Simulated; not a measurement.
# Diamond: strain and stress shifts of the T2g Raman mode from LDA, tested on the (111) plane

A strained diamond film shows its stress as a shift of the Raman line. To read the stress I need the shift per GPa, and for other strains I need the constants behind it, the phonon deformation potentials. I extract them by hand from computed cells strained in the (001) plane, then ask whether they carry over to strain in the (111) plane.

## What symmetry leaves open

The mode is the motion of the two sublattices against each other. Diamond is nonpolar, so no long-range field splits the triplet, and at rest its three polarisations share one frequency ω₀. For strains of about one per cent I let the force constants change linearly. Cubic symmetry then leaves three constants, p, q and r. The changes ω² − ω₀² are the eigenvalues of a 3×3 matrix with elements of the type

K_xx = p ε_xx + q (ε_yy + ε_zz), K_xy = 2r ε_xy

I divide by ω₀² and write p̃, q̃, r̃ for the dimensionless constants and Λ for the relative change of ω², so that

ω = ω₀ √(1 + Λ) ≈ ω₀ (1 + Λ/2)

Let ε_t be the strain in the film plane and ε_n the strain along its normal. For a (001) film the matrix is diagonal, with a singlet polarised along [001] and a doublet across it:

Λ_s = p̃ ε_n + 2q̃ ε_t

Λ_d = q̃ ε_n + (p̃ + q̃) ε_t

| quantity | symbol | value | unit | origin |
| --- | --- | --- | --- | --- |
| frequency of the triplet at rest | ω_0 | 1322.6 | cm⁻¹ | computed [1] |
| cubic lattice constant of the unstrained cell, relaxed with LDA | a_0 | 3.5315 | Å | computed [2] |

[1] Computed: unnamed code, plane waves and PAW, LDA, linear response at the zone centre, on cells relaxed at the same level.

[2] Computed: unnamed code, plane waves and PAW, LDA.

These are computed values, as are the strained cells below. Starting structures of one or more of the runs came from the Crystallography Open Database.

## The (001) rows

Rows under biaxial strain in the (001) plane: singlet polarised along [001], doublet across it (computed: unnamed code, plane waves and PAW, LDA, linear response at the zone centre, on cells relaxed at the same level):

| ε across (%) | ε along (%) | σ (GPa, tension +) | singlet (cm⁻¹) | doublet (cm⁻¹) |
| --- | --- | --- | --- | --- |
| −1.000 | 0.271 | −12.582 | 1340.67 | 1348.42 |
| 1.000 | −0.268 | 11.703 | 1305.05 | 1296.50 |

The singlet rises slightly more under compression than it falls under tension. That inequality comes from terms of even order, so I work with differences between the two rows (tension less compression), where they cancel.

ΔΛ_s = (1305.05² − 1340.67²)/1322.6² = −0.05387

ΔΛ_d = (1296.50² − 1348.42²)/1322.6² = −0.07850

Δε_t = [1.000 − (−1.000)]/100 = 0.02000

Δε_n = (−0.268 − 0.271)/100 = −0.005390

Subtracting the doublet equation from the singlet equation isolates p̃ − q̃:

p̃ − q̃ = (ΔΛ_s − ΔΛ_d)/(Δε_n − Δε_t) = (−0.05387 + 0.07850)/(−0.005390 − 0.02000) = −0.970

Putting this back into the singlet equation gives

q̃ = [ΔΛ_s − (p̃ − q̃) Δε_n]/(Δε_n + 2Δε_t) = (−0.05387 − 0.005228)/0.03461 = −1.71

p̃ = −0.970 − 1.71 = −2.68

Both are negative, as expected of bonds that soften on stretching. Strain along the polarisation counts for more than the same strain across it.

An equal strain ε on all axes gives Λ = (p̃ + 2q̃) ε and a relative volume change 3ε. The mode Grüneisen parameter, −d ln ω/d ln V, is therefore

γ = −(p̃ + 2q̃)/6 = 6.10/6 = 1.02

The frequency falls nearly as the inverse of the volume.

## Prediction for the (111) plane

Here each diagonal strain is a third of the trace, Tr ε = ε_n + 2ε_t, and every off-diagonal strain is ε_xy = (ε_n − ε_t)/3. The singlet along [111] gains 4r̃ ε_xy and each member of the doublet gains −2r̃ ε_xy. These cancel in the mean over the three modes:

(Λ_s + 2Λ_d)/3 = (p̃ + 2q̃)(ε_n + 2ε_t)/3

So the (001) constants predict the mean shift, but not the splitting, which needs r̃.

Rows under biaxial strain in the (111) plane: singlet polarised along [111], doublet across it (computed: unnamed code, plane waves and PAW, LDA, linear response at the zone centre, on cells relaxed at the same level):

| ε across (%) | ε along (%) | σ (GPa, tension +) | singlet (cm⁻¹) | doublet (cm⁻¹) |
| --- | --- | --- | --- | --- |
| −1.000 | 0.117 | −13.823 | 1328.79 | 1357.85 |
| 1.000 | −0.113 | 12.639 | 1317.27 | 1287.66 |

For the prediction I take only the strains from these rows: Δε_t = 0.02000 and Δε_n = (−0.113 − 0.117)/100 = −0.002300.

Predicted mean ΔΛ = (−6.100 × 0.03770)/3 = −0.0767

Now the frequencies:

ΔΛ_s = (1317.27² − 1328.79²)/1322.6² = −0.01743

ΔΛ_d = (1287.66² − 1357.85²)/1322.6² = −0.1062

Mean ΔΛ from the frequencies = [−0.01743 + 2 × (−0.1062)]/3 = −0.0766

The splitting, which the prediction did not use, supplies the third constant:

r̃ = (ΔΛ_s − ΔΛ_d)/[2(Δε_n − Δε_t)] = 0.08877/[2 × (−0.02230)] = −1.99

## The shift per GPa in a (001) film

In backscattering from a (001) face the selection rules pass only the singlet, so its shift is the one I want. Both coefficients follow directly from the first pair of rows, with tension positive:

Δω_s/σ = (1305.05 − 1340.67)/[11.703 − (−12.582)] = −1.47 cm⁻¹/GPa

Δω_s/ε_t = 1322.6 × (−0.05387)/(2 × 0.02000)/100 = −17.8 cm⁻¹ per % of in-plane strain

Here σ is the equal biaxial stress in the plane. A film under uniaxial stress needs a different coefficient.

| quantity | estimate | reference | unit | estimate less reference |
| --- | --- | --- | --- | --- |
| mean relative change of ω², (Λ_s + 2Λ_d)/3, in the (111) rows | −0.0767 | −0.0766 (a) | – | −1.0×10⁻⁴ (−0.1 %) |
| frequency at rest, against measurement (context) | 1322.6 | 1332 (b) | cm⁻¹ | −9.4 (−0.7 %) |
| lattice constant of the unstrained cell, against measurement (context: the zero of strain) | 3.5315 | 3.5664 (c) | Å | −0.035 (−1.0 %) |

(a) Full calculation of the withheld runs, as in [1].

(b) Measured: "Recoil Implantation Using Gas-Phase Precursor Molecules" (2021, arXiv:2102.05153); 300 K; Raman line in photoluminescence spectrum, 532 nm excitation; electronic-grade diamond, ion irradiated and annealed; Known diamond Raman value quoted to assign a line seen at 573 nm in a photoluminescence spectrum of ion-irradiated diamond.

(c) Measured: "Superconductivity in diamond" (2004, arXiv:cond-mat/0404156); X-ray diffraction; undoped diamond, literature reference value; Literature comparison value quoted in a figure caption; measurement temperature and sample not stated.

## What I make of it

The predicted mean for (111) agrees with the full calculation within rounding. Since both sides come from the same LDA level, this supports the symmetry analysis and the linear law for differences between rows at one per cent strain. It tests only the combination p̃ + 2q̃, not the two constants separately, and it does not show that they are right for real diamond.

The frequency at rest deserves more suspicion than its small miss suggests. The computed lattice is 1.0 % shorter than the measured one, and by p̃ + 2q̃ this alone raises the frequency by roughly 40 cm⁻¹. Yet the computed value lies below the measured line. At equal bond length the computed mode would thus be clearly too soft, and the near agreement rests on a cancellation. Missing anharmonicity is an unlikely explanation: it normally lowers the real line, so a harmonic value should lie above it. I therefore suspect the LDA force constant itself, though this is argued, not shown.

For stress work the zero must come from an unstrained crystal measured on the same instrument. Taking the computed ω₀ as zero would fake a compression of roughly 6 GPa. The slope is safer, but it inherits the LDA errors of both the mode shift and the elastic stiffness. It wants a calibration before use.

As for diamond itself, the mean shift follows the volume change whichever plane is strained, while the splitting records the change of shape. Strain in the (001) plane keeps all four bonds equally long and changes their angles, and the splitting is small. Tension in the (111) plane, by contrast, stretches three of the four bond directions and largely spares the one along the normal. That is my reading of why the singlet there moves by only about 12 cm⁻¹ between the two rows, while the doublet moves by about 70 cm⁻¹.

Wall times in the study that this comes from, which may hold more runs than are used here (LDA, C, 2 atoms, cutoff 420 eV), all on 4 threads of Arm Neoverse N1, shared host:

| run | k-mesh | runs | wall time |
| --- | --- | --- | --- |
| cell relaxation | 10×10×10 | 1 | 1.1 s |
| cell relaxation | 12×12×12 | 18 | 0.82 to 5 s each |
| DFPT phonons | 12×12×12 | 17 | 9.8 to 30 s each |
